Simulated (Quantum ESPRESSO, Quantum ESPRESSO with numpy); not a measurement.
Computed results, one entry a study.

**SrO: polar coupling, polarons and model mobilities**

It takes space group Fm-3m (No. 225, cubic). Conventional cell: a = 5.133 Å, b = 5.133 Å, c = 5.133 Å, α = 90.00°, β = 90.00°, γ = 90.00°. Nearest to Sr lie 6 O at 2.57 Å. Nearest to O lie 6 Sr at 2.57 Å. Farther neighbours and most contacts between anions are not listed.

```yaml
method: DFT PBE, scalar-relativistic, plane waves, PseudoDojo norm-conserving pseudopotentials, table sr-pbe-0.4.1-standard
program: Quantum ESPRESSO 7.5 and Quantum ESPRESSO with numpy post-processing
settings_of_one_run: cutoff 84 Ry, 8×8×8 k-mesh, fixed occupations, acoustic sum rule “simple”, q direction (1, 0, 0)
notes: The database entry behind the starting cell differs from later determinations by our own check (about 0.5 % short). The continuum model cannot tell whether a carrier traps itself on a few atoms, as holes do in many halides and oxides. Two models stand side by side: the polaron model dresses the carrier and counts polar modes alone, while the relaxation-time model keeps the bare mass and adds acoustic and impurity scattering, so their mobilities need not agree. Hellwarth’s formula also reads low where kT is well under the phonon energy, by about 3kT/2ħω. These are closed-form models on parabolic, isotropic bands, good for trends. They leave out intervalley, optical deformation and piezoelectric scattering, so where polar coupling is weak the mobilities can be several times too high, for holes up to ten times. Semilocal functionals usually give gaps that are too small, and light masses that are too light along with them. Spin–orbit coupling is left out, which can shift and split bands of the heavier elements.
electron_polaron: α = 2.46, binding 147 meV, Hellwarth mobility (polar modes) 19.9 cm²/Vs at 300 K
hole_polaron: α = 4.83, binding 303 meV, Hellwarth mobility (polar modes) 1.95 cm²/Vs at 300 K
electron_mobility_model_300_k_1e17_cm_minus3: 59.7 cm²/Vs
electron_hydrogenic_level: 20.5 meV, effective-mass donor or acceptor, conductivity mass and static constant
electron_bohr_radius: 19 Å
hole_hydrogenic_level: 53.1 meV, effective-mass donor or acceptor, conductivity mass and static constant
hole_bohr_radius: 7.34 Å
wannier_exciton_binding: 352, 14.8 meV, with eps_inf and with eps_static
```

Both carriers couple with intermediate strength, and form large polarons of raised mass. No relaxation-time mobility is given for the hole: its polar coupling is too strong for a scattering picture.

Measured cost of this study's runs, whether or not they are used above (SrO, 2 atoms), on shared hosts:

| program | run | level | k-mesh | cutoff | dense mesh | hardware | runs | wall time |
| --- | --- | --- | --- | --- | --- | --- | --- | --- |
| Quantum ESPRESSO's pw.x | SCF | PBE | 6×6×6 to 8×8×8 | 45 Ry to 84 Ry | – | 4 MPI ranks of Intel Xeon 6975P-C (Granite Rapids) | 12 | 2.2 to 5.3 s each |
| Quantum ESPRESSO's pw.x | states at fixed density | PBE | 18×18×18 to 22×22×22 | 45 Ry to 84 Ry | 18×18×18 to 22×22×22 | 4 MPI ranks of Intel Xeon 6975P-C (Granite Rapids) | 5 | 5.2 to 22 s each |
| Quantum ESPRESSO's pw.x | bands at fixed density | PBE | – | 45 Ry to 84 Ry | – | 4 MPI ranks of Intel Xeon 6975P-C (Granite Rapids) | 11 | 1.3 to 16 s each |
| Quantum ESPRESSO's ph.x | phonons by linear response | PBE | 8×8×8 | 84 Ry | – | 4 MPI ranks of Intel Xeon 6975P-C (Granite Rapids) | 1 | 59 s |
| Quantum ESPRESSO's dynmat.x | zone-centre modes, IR and Raman | PBE | 8×8×8 | 84 Ry | – | 1 thread of Intel Xeon 6975P-C (Granite Rapids) | 2 | 0.61 s each |
| Quantum ESPRESSO's pw.x | SCF | LDA | 6×6×6 to 8×8×8 | 84 Ry | – | 4 MPI ranks of Intel Xeon 6975P-C (Granite Rapids) | 7 | 2.5 to 4.4 s each |
| Quantum ESPRESSO's pw.x | states at fixed density | LDA | 18×18×18 | 84 Ry | 18×18×18 | 4 MPI ranks of Intel Xeon 6975P-C (Granite Rapids) | 1 | 14 s |
| Quantum ESPRESSO's pw.x | bands at fixed density | LDA | – | 84 Ry | – | 4 MPI ranks of Intel Xeon 6975P-C (Granite Rapids) | 7 | 1.4 to 15 s each |
| Quantum ESPRESSO's pw.x | SCF | PBEsol | 6×6×6 to 8×8×8 | 84 Ry | – | 4 MPI ranks of Intel Xeon 6975P-C (Granite Rapids) | 7 | 2.6 to 4.6 s each |
| Quantum ESPRESSO's pw.x | states at fixed density | PBEsol | 18×18×18 | 84 Ry | 18×18×18 | 4 MPI ranks of Intel Xeon 6975P-C (Granite Rapids) | 1 | 14 s |
| Quantum ESPRESSO's pw.x | bands at fixed density | PBEsol | – | 84 Ry | – | 4 MPI ranks of Intel Xeon 6975P-C (Granite Rapids) | 7 | 1.4 to 15 s each |
| Quantum ESPRESSO's pw.x | SCF | PBE, spin-orbit | 8×8×8 | 84 Ry | – | 4 MPI ranks of Intel Xeon 6975P-C (Granite Rapids) | 1 | 13 s |
| Quantum ESPRESSO's pw.x | states at fixed density | PBE, spin-orbit | 16×16×16 | 84 Ry | 16×16×16 | 4 MPI ranks of Intel Xeon 6975P-C (Granite Rapids) | 1 | 46 s |
| Quantum ESPRESSO's pw.x | bands at fixed density | PBE, spin-orbit | – | 84 Ry | – | 4 MPI ranks of Intel Xeon 6975P-C (Granite Rapids) | 1 | 69 s |
| Quantum ESPRESSO's pw.x | cell relaxation | PBE | 8×8×8 | 84 Ry | – | 4 MPI ranks of Intel Xeon 6975P-C (Granite Rapids) | 1 | 19 s |
| Quantum ESPRESSO's pw.x | SCF (altered settings) | PBE | 8×8×8 | 21 Ry | – | 4 MPI ranks of Intel Xeon 6975P-C (Granite Rapids) | 1 | 1.4 s |
| Quantum ESPRESSO's pw.x | states at fixed density (altered settings) | PBE | 18×18×18 | 21 Ry | 18×18×18 | 4 MPI ranks of Intel Xeon 6975P-C (Granite Rapids) | 1 | 2.8 s |
| Quantum ESPRESSO's pw.x | bands at fixed density (altered settings) | PBE | – | 21 Ry | – | 4 MPI ranks of Intel Xeon 6975P-C (Granite Rapids) | 3 | 1.2 to 3.4 s each |

Each time is that of one step. Some steps read the files of earlier runs, which need not all be listed here.

[Launcher and loader lines and one remark on files are left out of these logs.]

[Logs are printed without paths, hosts, clocks, repeated set-up lines and the standing remarks that a program may print on its own settings, such as how far it seeks lower states.]

[Hosts, paths, dates, database ids (printed as entryN), source tags and the programs' standing remarks are cut or masked in the printed files.]
